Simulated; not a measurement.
# Al2Ru with a Al vacancy: unfolded bands

How much of the parent's band structure survives the defect in Al2Ru with a Al vacancy?

Calculated with an electronic-structure code; DFT, PBEsol, plane-wave PAW, default files, scalar-relativistic.

### Step 1. The host crystal

The structure is tetragonal, space group I4/mmm (No. 139). The conventional cell has a = 3.121 Å, b = 3.121 Å, c = 8.444 Å, α = 90.00°, β = 90.00°, γ = 90.00°. Nearest to Ru lie 10 Al at 2.58 to 2.88 Å. Nearest to Al lie 5 Ru at 2.58 to 2.88 Å and 5 Al at 2.69 Å. Farther neighbours are not listed.

### Step 2. The host crystal

The perfect host is the reference for the supercell.

input.yaml reads:

```yaml
crystal:
  lattice:
    - [-1.56042162, 1.56042162, 4.22180559]
    - [1.56042162, -1.56042162, 4.22180559]
    - [1.56042162, 1.56042162, -4.22180559]
  atoms:
    - { symbol: Ru, position: [0.0, 0.0, 0.0] }
    - { symbol: Al, position: [0.34079781, 0.34079781, 0.0] }
    - { symbol: Al, position: [0.65920219, 0.65920219, 0.0] }
kpoints:
  mp_grid: { grid: [10, 10, 10] }
scf:
  occupations: { method: fermi_dirac, width: 0.05 }
  n_extra_bands: 4
hamiltonian:
  xc: pbesol
  pseudopotentials: { kind: paw }
output:
  forces: true
  stress: true
```

Command:

```sh
$ dft run input.yaml --threads 4 --pin off --max-ram 12288MiB --backend cpu --events-out ev --progress --plain --runs-dir out
```

Numbers of over 12 decimals in the logs are rounded to 6 here.

The log of the run:

```text
basis.fft_grid_basis auto: the FFT boxes are laid along the combinations [[1, 0, 1], [0, 1, 1], [0, 0, 1]] of the cell's own vectors, 3.121, 3.121 and 4.764 Å long. The dense box has 24×24×32 points. Along the cell's own vectors, as sized, it would have 32×32×32, 1.78 times as many. Of the 16 symmetry operations that the crystal satisfies within crystal.symmetry.tolerance (time reversal apart; of a slab, those that k [...]
scf.n_extra_bands = 4 over 11 filled bands (N_el = 22.0): the run solves 15 bands
Engine: dft, x86_64-unknown-linux-gnu
Pseudopotentials: kind: paw
Pseudopotential: Ru, paw, valence charge 16, recommended cutoff 420 eV (normal), Ru.paw
Pseudopotential: Al, paw, valence charge 3, recommended cutoff 420 eV (normal), Al.paw
Functional definition: PBEsol
  exchange = pbesol_x
  correlation = pbesol_c
Crystal: 3 atoms, lattice volume = 41.119 Å³
Basis set: ecut = 420 eV, 795 PW (Γ), FFT grids on a1+a3, a2+a3, a3, exchange–correlation on 48×48×64 points (8 copies of the dense FFT grid, shifted against one another)
Bands: 15, of which v1, the nominal top of the filled ones, is band 11 counted from 1 (10 counted from 0)
Symmetry: 16 space group operations
Space group: I4/mmm (ITA 139), of the structure as read, at distance tolerance 3.5e-5 Å
k-points: 102 of 1000
Non-local potential: Ru, projectors of the file, l = 0: 3, l = 1: 2, l = 2: 2, l = 3: 1
Non-local potential: Al, projectors of the file, l = 0: 2, l = 1: 2, l = 2: 1
PAW form: soft (Blöchl's): semilocal exchange-correlation on the pseudo side does not see the compensation charge
PAW frozen core: Ru, regenerated for the run's functional, and the local potential with it (the file was generated under x = pbe(κ = 0.804, μ = 0.219515), c = pbe(β = 0.066725))
PAW frozen core: Al, regenerated for the run's functional, and the local potential with it (the file was generated under x = pbe(κ = 0.804, μ = 0.219515), c = pbe(β = 0.066725))
PAW one-centre angular grid: Ru, 590 points (default); XC on 64 Gauss nodes
PAW one-centre angular grid: Al, 110 points (default); XC on 64 Gauss nodes
Initial density: superposition of atomic densities (neutral atoms: chi_scale 0, normalization atom), corrected by the library's trained network
Initial wavefunctions: pseudopotential atomic-orbital guess
Functional: x = pbesol(κ = 0.804, μ = 0.123457), c = pbesol(β = 0.046)
SCF iter   1: F=—  HF=-6867.580121 eV  |F-HF|=—  |Δ(HF+E_count)|=         —  Δρ=8.38e-3  dr2=3.70e-2  ethr=1.77e-3  ⟨swp⟩=5.4  Hψ=8360  notcnv=0
preconditioner: auto → none  [insulator: Δε(μ)=0.247 eV  Ē_g=7.313 eV  σ=0.050 eV  W_gap=0.63  n_scr=10 (ndim 8)  ℏωp=21.7 eV  f_vac=0.000  D(μ)=0.14/eV (n_scr^D=0)  ε∞_Penn≈9.8]
SCF iter   2: F=—  HF=-6867.573452 eV  |F-HF|=—  |Δ(HF+E_count)|=   6.67e-3  Δρ=2.11e-3  dr2=1.74e-3  ethr=1.68e-4  ⟨swp⟩=2.0  Hψ=2660  notcnv=0
SCF iter   3: F=—  HF=-6867.573126 eV  |F-HF|=—  |Δ(HF+E_count)|=   3.26e-4  Δρ=5.08e-4  dr2=5.89e-5  ethr=7.93e-6  ⟨swp⟩=2.3  Hψ=2303  notcnv=0
SCF iter   4: F=—  HF=-6867.573119 eV  |F-HF|=—  |Δ(HF+E_count)|=   7.04e-6  Δρ=5.75e-5  dr2=1.23e-6  ethr=2.68e-7  ⟨swp⟩=1.9  Hψ=2032  notcnv=0
iter 5 did not close the SCF: its close was put off for the readings that it lacked (scf_convergence_deferred on its scf_iter line)
SCF iter   5: F=-6867.573119 eV  HF=-6867.573119 eV  |F-HF|=4.81e-9  |Δ(HF+E_count)|=   4.15e-7  Δρ=1.25e-5  dr2=3.07e-8  ethr=5.60e-9  ⟨swp⟩=2.5  Hψ=2480  notcnv=0
SCF iter   6: F=-6867.573119 eV  HF=-6867.573119 eV  |F-HF|=2.92e-10  |Δ(HF+E_count)|=  5.35e-10  Δρ=3.42e-6  dr2=1.70e-9  ethr=1.39e-10  ⟨swp⟩=1.9  Hψ=4841  notcnv=0
SCF 1 converged in 6 iterations: F = -6867.573119 eV  dr2 = 1.70e-9
  greatest PAW one-centre occupation: 0.999 electrons in one spin orbital (limit 2), on the Ru atom at site 0 (counted from 0), in its partial waves of l = 0
SCF converged after 6 iterations
Free energy (F): -6867.573119 eV
Harris-Foulkes:  -6867.573119 eV  (|F-HF|=2.92e-10)
Internal energy: -6867.571001 eV  (E = F + TS)
E sigma→0 (E₀):  -6867.572060 eV
Entropy (-TS):   -0.002118 eV (-0.706 meV/atom)
Fermi energy:    14.008242 eV
--- Per-component energies (eV) ---
  E_band       = -145.788730
  E_kinetic    = 566.617181
  E_local      = -2145.287917  (includes V_loc(G=0)·N_el)
  E_nonlocal   = 366.013624
  E_hartree    = 799.139460
  E_xc         = -271.101389
  E_vxc        = -300.654819  (∫ρ·V_xc dr)
  E_paw        = -4309.859736  (= ΣΔE_a)
  E_vpaw       = -230.756057  (= ΣTr[D̂ρ^β])
  E_aug_tail   = -0.000193  (compensation charges beyond the density's cutoff)
  E_ewald      = -1873.383606
  E_core_change = 0.291574  (= ΣΔE_core)
  E_smearing   = -0.002118  (= −TS)
  E_closure    = -0.000000  (closes the sum)
  Σ components = -6867.573119   (vs F -6867.573119, Δ=0.00e0)
--- Forces (eV/Å), atoms counted from 1 ---
  atom   1  Ru    -0.00000000     0.00000000     0.00000000
  atom   2  Al     0.00000000     0.00000000     0.04901668
  atom   3  Al     0.00000000     0.00000000    -0.04901668
  max |Σ_I F_I| component: 2.78e-17 eV/Å
--- Stress (GPa, compression-positive) ---
       -0.176699      -0.000000       0.000000
       -0.000000      -0.176699       0.000000
        0.000000       0.000000      -0.922460
  P = ⅓ Tr σ = -0.4253 GPa (-4.253 kbar)
```

The job ended after 0.94 s (4 threads of Intel Xeon Platinum 8488C (Sapphire Rapids), shared host; peak memory 0.44 GiB; 2.8 s of CPU time).

The column dr2 measures how far the density is from self-consistency, as an energy; F and HF (Harris–Foulkes) agree once it is small.

This step gave:

```yaml
free_energy: -6867.5731 eV
energy_at_zero_smearing: -6867.5721 eV
smearing_term_ts: 0.002118 eV
fermi_energy: 14.01 eV
symmetry_operations: 16
pressure: -0.4253 GPa
```

The run ends at a pressure of -0.43 GPa, with forces up to 0.049 eV/Å.

### Step 3. Relaxing the atoms

System of this step: Al15Ru8. The cell holds 23 atoms: 8 Ru and 15 Al. Cell: a = 6.242 Å, b = 6.978 Å, c = 9.002 Å, α = 108.1°, β = 90.0°, γ = 116.6°. It derives from Al2Ru. How the cell was made: vacancy; removed: Al. Nearest the centre at fractional (0.415, 0.330, 0.159): Ru3 at 2.58 Å, Ru1 at 2.58 Å, Ru2 at 2.58 Å, Ru5 at 2.58 Å, Al13 at 2.69 Å, Al11 at 2.69 Å, Al10 at 2.69 Å, Al9 at 2.69 Å.

Atoms near a foreign or missing neighbour move off the ideal sites, so they are relaxed first.

input.yaml reads:

```yaml
crystal:
  lattice:
    - [-6.24168648, 0.0, 0.0]
    - [3.12084324, -6.24168648, 0.0]
    - [0.0, 3.12084324, 8.44361118]
  atoms:
    - { symbol: Ru, position: [0.75, 0.5, 0.0] }
    - { symbol: Ru, position: [0.25, 0.5, 0.0] }
    - { symbol: Ru, position: [0.5, 0.0, 0.0] }
    - { symbol: Ru, position: [0.5, 0.5, 0.5] }
    - { symbol: Ru, position: [0.0, 0.0, 0.0] }
    - { symbol: Ru, position: [0.0, 0.5, 0.5] }
    - { symbol: Ru, position: [0.75, 0.0, 0.5] }
    - { symbol: Ru, position: [0.25, 0.0, 0.5] }
    - { symbol: Al, position: [0.8351994525, 0.670398905, 0.34079781] }
    - { symbol: Al, position: [0.3351994525, 0.670398905, 0.34079781] }
    - { symbol: Al, position: [0.5851994525, 0.170398905, 0.34079781] }
    - { symbol: Al, position: [0.5851994525, 0.670398905, 0.84079781] }
    - { symbol: Al, position: [0.0851994525, 0.170398905, 0.34079781] }
    - { symbol: Al, position: [0.0851994525, 0.670398905, 0.84079781] }
    - { symbol: Al, position: [0.8351994525, 0.170398905, 0.84079781] }
    - { symbol: Al, position: [0.3351994525, 0.170398905, 0.84079781] }
    - { symbol: Al, position: [0.9148005475, 0.829601095, 0.65920219] }
    - { symbol: Al, position: [0.4148005475, 0.829601095, 0.65920219] }
    - { symbol: Al, position: [0.6648005475, 0.329601095, 0.65920219] }
    - { symbol: Al, position: [0.6648005475, 0.829601095, 0.15920219] }
    - { symbol: Al, position: [0.1648005475, 0.329601095, 0.65920219] }
    - { symbol: Al, position: [0.1648005475, 0.829601095, 0.15920219] }
    - { symbol: Al, position: [0.9148005475, 0.329601095, 0.15920219] }
kpoints:
  mp_grid: { grid: [6, 6, 4] }
scf:
  occupations: { method: fermi_dirac, width: 0.05 }
  n_extra_bands: 24
hamiltonian:
  xc: pbesol
  pseudopotentials: { kind: paw }
output:
  forces: true
relax:
  f_tol: 0.04
  max_steps: 40
```

The log of the run:

```text
[...]
Crystal: 23 atoms, lattice volume = 328.952 Å³
Basis set: ecut = 420 eV, 6453 PW (Γ), exchange–correlation on 90×96×128 points (8 copies of the dense FFT grid, shifted against one another)
Bands: 111, of which v1, the nominal top of the filled ones, is band 87 counted from 1 (86 counted from 0)
Symmetry: 2 space group operations
[...]
k-points: 47 of 144 (time reversal used)
[...]
SCF iter   1: F=—  HF=-54412.784494 eV  |F-HF|=—  |Δ(HF+E_count)|=         —  Δρ=5.73e-3  dr2=3.59e-1  ethr=1.77e-3  ⟨swp⟩=5.9  Hψ=20345  notcnv=0  defer=237
[...]
SCF iter   6: F=-54412.742670 eV  HF=-54412.742673 eV  |F-HF|=2.72e-6  |Δ(HF+E_count)|=   1.41e-5  Δρ=1.90e-5  dr2=3.33e-6  ethr=2.31e-8  ⟨swp⟩=2.9  Hψ=16529  notcnv=0
SCF 1 converged in 6 iterations: F = -54412.742670 eV  dr2 = 3.33e-6
[...]
relax step   1: F+E_penalty+E_count = -54412.74267039 eV  Δ(F+E_penalty+E_count) = +0.000e0 eV  max|allowed force component| = 1.292e0 eV/Å  Δτ_max = 0.0000 Å  (6 SCF iters, dr2 threshold 4.00e-5 eV, accepted)
[...]
iter 1 solved again at ethr=3.07e-4 eV; its pass at ethr=3.10e-3 eV (dr2=5.31e-1 eV) is discarded
[...]
SCF iter   6: F=-54413.229604 eV  HF=-54413.229624 eV  |F-HF|=2.08e-5  |Δ(HF+E_count)|=   4.35e-5  Δρ=5.44e-5  dr2=2.44e-5  ethr=5.78e-8  ⟨swp⟩=3.0  Hψ=15779  notcnv=0
SCF 2 converged in 6 iterations: F = -54413.229604 eV  dr2 = 2.44e-5
relax step   2: F+E_penalty+E_count = -54413.22960350 eV  Δ(F+E_penalty+E_count) = -4.869e-1 eV  max|allowed force component| = 4.739e-1 eV/Å  Δτ_max = 0.1579 Å  (6 SCF iters, dr2 threshold 1.00e-4 eV, accepted)
SCF iter   1: F=—  HF=-54413.353863 eV  |F-HF|=—  |Δ(HF+E_count)|=         —  Δρ=4.95e-3  dr2=1.30e-1  ethr=6.91e-4  ⟨swp⟩=4.1  Hψ=10509  notcnv=0  defer=621
[...]
SCF iter   6: F=-54413.325306 eV  HF=-54413.325306 eV  |F-HF|=5.74e-7  |Δ(HF+E_count)|=   2.93e-6  Δρ=1.74e-5  dr2=1.36e-6  ethr=8.11e-9  ⟨swp⟩=4.0  Hψ=15746  notcnv=0
SCF 3 converged in 6 iterations: F = -54413.325306 eV  dr2 = 1.36e-6
relax step   3: F+E_penalty+E_count = -54413.32530559 eV  Δ(F+E_penalty+E_count) = -9.570e-2 eV  max|allowed force component| = 2.996e-1 eV/Å  Δτ_max = 0.0640 Å  (6 SCF iters, dr2 threshold 1.40e-5 eV, accepted)
[...]
relax step   4: F+E_penalty+E_count = -54413.35038000 eV  Δ(F+E_penalty+E_count) = -2.507e-2 eV  max|allowed force component| = 5.589e-2 eV/Å  Δτ_max = 0.0556 Å  (6 SCF iters, dr2 threshold 1.21e-5 eV, accepted)
SCF iter   1: F=—  HF=-54413.352177 eV  |F-HF|=—  |Δ(HF+E_count)|=         —  Δρ=4.99e-4  dr2=1.59e-3  ethr=1.08e-5  ⟨swp⟩=2.3  Hψ=9681  notcnv=0  defer=612
[...]
SCF iter   6: F=-54413.351556 eV  HF=-54413.351556 eV  |F-HF|=1.10e-8  |Δ(HF+E_count)|=   1.53e-8  Δρ=1.18e-6  dr2=1.42e-8  ethr=5.78e-11  ⟨swp⟩=3.7  Hψ=13964  notcnv=0
SCF 5 converged in 6 iterations: F = -54413.351556 eV  dr2 = 1.42e-8
relax step   5: F+E_penalty+E_count = -54413.35155639 eV  Δ(F+E_penalty+E_count) = -1.176e-3 eV  max|allowed force component| = 6.236e-3 eV/Å  Δτ_max = 0.0088 Å  (6 SCF iters, accepted)
SCF converged after 6 iterations
Free energy (F): -54413.351556 eV
[...]
Internal energy: -54413.286496 eV  (E = F + TS)
E sigma→0 (E₀):  -54413.319026 eV
Entropy (-TS):   -0.065060 eV (-2.829 meV/atom)
Fermi energy:    13.129764 eV
[...]
--- Forces (eV/Å), atoms counted from 1 ---
  atom   1  Ru     0.00393831    -0.00284704     0.00055345
  atom   2  Ru    -0.00393831    -0.00284704     0.00055345
  atom   3  Ru     0.00205075     0.00338005     0.00002126
  atom   4  Ru     0.00000000     0.00207958     0.00028129
  atom   5  Ru    -0.00205075     0.00338005     0.00002126
  atom   6  Ru     0.00000000    -0.00058513     0.00271191
  atom   7  Ru     0.00000000    -0.00515433     0.00481444
  atom   8  Ru     0.00000000     0.00354891    -0.00303890
  atom   9  Al     0.00130049    -0.00468387     0.00354521
  atom  10  Al    -0.00130049    -0.00468387     0.00354521
  atom  11  Al     0.00395031     0.00623635     0.00348606
  atom  12  Al     0.00000000    -0.00445021    -0.00608246
  atom  13  Al    -0.00395031     0.00623635     0.00348606
  atom  14  Al     0.00000000     0.00025248    -0.00180976
  atom  15  Al     0.00000000    -0.00026644     0.00099771
  atom  16  Al     0.00000000     0.00235993    -0.00014299
  atom  17  Al    -0.00120591    -0.00397541    -0.00196784
  atom  18  Al     0.00120591    -0.00397541    -0.00196784
  atom  19  Al    -0.00243743     0.00451277    -0.00241879
  atom  20  Al     0.00000000    -0.00148621     0.00108211
  atom  21  Al     0.00243743     0.00451277    -0.00241879
  atom  22  Al     0.00000000    -0.00304773    -0.00009584
  atom  23  Al     0.00000000     0.00150372    -0.00508818
  max |Σ_I F_I| component: 6.80e-5 eV/Å
--- Relaxed structure (5 steps of the walk, 5 accepted, 0 SCFs on fresh bases) ---
  F+E_penalty+E_count = -54413.35155639 eV   max|allowed force component| = 6.236e-3 eV/Å
  atoms:
    - { symbol: Ru, position: [0.753235, 0.502831, 0.00176487] }
    - { symbol: Ru, position: [0.249596, 0.502831, 0.00176487] }
    - { symbol: Ru, position: [0.501032, -0.00145302, 0.00174278] }
    - { symbol: Ru, position: [0.505966, 0.511932, 0.521194] }
    - { symbol: Ru, position: [-0.00248544, -0.00145302, 0.00174278] }
    - { symbol: Ru, position: [-0.000537222, 0.498926, 0.499394] }
    - { symbol: Ru, position: [0.748355, -0.00329054, 0.491455] }
    - { symbol: Ru, position: [0.245537, -0.00892568, 0.483940] }
    - { symbol: Al, position: [0.805683, 0.647067, 0.332695] }
    - { symbol: Al, position: [0.341385, 0.647067, 0.332695] }
    - { symbol: Al, position: [0.577144, 0.186330, 0.332369] }
    - { symbol: Al, position: [0.588280, 0.676561, 0.843210] }
    - { symbol: Al, position: [0.109187, 0.186330, 0.332369] }
    - { symbol: Al, position: [0.083944, 0.667888, 0.846111] }
    - { symbol: Al, position: [0.836199, 0.172397, 0.846185] }
    - { symbol: Al, position: [0.343073, 0.186146, 0.872947] }
    - { symbol: Al, position: [0.929476, 0.839326, 0.656308] }
    - { symbol: Al, position: [0.409850, 0.839326, 0.656308] }
    - { symbol: Al, position: [0.657026, 0.316783, 0.656292] }
    - { symbol: Al, position: [0.667289, 0.834579, 0.159553] }
    - { symbol: Al, position: [0.159757, 0.316783, 0.656292] }
    - { symbol: Al, position: [0.162843, 0.825685, 0.161149] }
    - { symbol: Al, position: [0.913366, 0.326733, 0.153317] }
```

Elapsed: 1.7 min, on 4 threads; peak memory 1.9 GiB.

This run has no spin polarisation although its electron count is odd.

Relaxation path:

```tsv
step	energy less that of the first step (eV)	largest force component (eV/Å)
1	0.0000	1.2924
2	-0.4869	0.4739
3	-0.5826	0.2996
4	-0.6077	0.0559
5	-0.6089	0.0062
```

Forces are held to the 2 operations that the run works with; a distortion that breaks them can't arise in this run.

The atoms that moved most (Å):

```tsv
atom	dx	dy	dz	length
Al16	0.000	0.002	0.271	0.271
Ru4	0.000	-0.008	0.179	0.179
Al9	0.111	0.120	-0.068	0.178
Al10	-0.111	0.120	-0.068	0.178
Al11	0.100	-0.126	-0.071	0.176
Al13	-0.100	-0.126	-0.071	0.176
Ru8	0.000	0.006	-0.136	0.136
Al18	0.061	-0.070	-0.024	0.096
```

The relaxed structure:

```cif
data_structure
_symmetry_space_group_name_H-M 'P 1'
_symmetry_Int_Tables_number 1
_cell_length_a 6.2417
_cell_length_b 6.9784
_cell_length_c 9.0019
_cell_angle_alpha 108.064
_cell_angle_beta 90.000
_cell_angle_gamma 116.565
_cell_volume 328.95
loop_
_atom_site_label
_atom_site_type_symbol
_atom_site_fract_x
_atom_site_fract_y
_atom_site_fract_z
_atom_site_occupancy
Ru1 Ru 0.75323 0.50283 0.00176 1
Ru2 Ru 0.24960 0.50283 0.00176 1
Ru3 Ru 0.50103 0.99855 0.00174 1
Ru4 Ru 0.50597 0.51193 0.52119 1
Ru5 Ru 0.99751 0.99855 0.00174 1
Ru6 Ru 0.99946 0.49893 0.49939 1
Ru7 Ru 0.74835 0.99671 0.49145 1
Ru8 Ru 0.24554 0.99107 0.48394 1
Al9 Al 0.80568 0.64707 0.33269 1
Al10 Al 0.34138 0.64707 0.33269 1
Al11 Al 0.57714 0.18633 0.33237 1
Al12 Al 0.58828 0.67656 0.84321 1
Al13 Al 0.10919 0.18633 0.33237 1
Al14 Al 0.08394 0.66789 0.84611 1
Al15 Al 0.83620 0.17240 0.84618 1
Al16 Al 0.34307 0.18615 0.87295 1
Al17 Al 0.92948 0.83933 0.65631 1
Al18 Al 0.40985 0.83933 0.65631 1
Al19 Al 0.65703 0.31678 0.65629 1
Al20 Al 0.66729 0.83458 0.15955 1
Al21 Al 0.15976 0.31678 0.65629 1
Al22 Al 0.16284 0.82569 0.16115 1
Al23 Al 0.91337 0.32673 0.15332 1
```

This step gave:

```
free energy             : -54413.3516 eV
energy at zero smearing : -54413.3190 eV
smearing term TS        : 0.06506 eV
Fermi energy            : 13.13 eV
symmetry operations     : 2
```

The relaxation ends 26 meV an atom lower, with a largest force component of 0.0062 eV/Å.

(Continued in part 2 of 2.)

[Logs are printed without paths, hosts, clocks, repeated set-up lines and the standing remarks that a program may print on its own settings, such as how far it seeks lower states.]

[Hosts, paths, dates, database ids (printed as entryN), source tags and the programs' standing remarks are cut or masked in the printed files.]

[Maps of the electrostatic potential energy from the program leave out the sawtooth potential of an applied field or a dipole correction, so their vacuum need not be flat; work functions include it.]
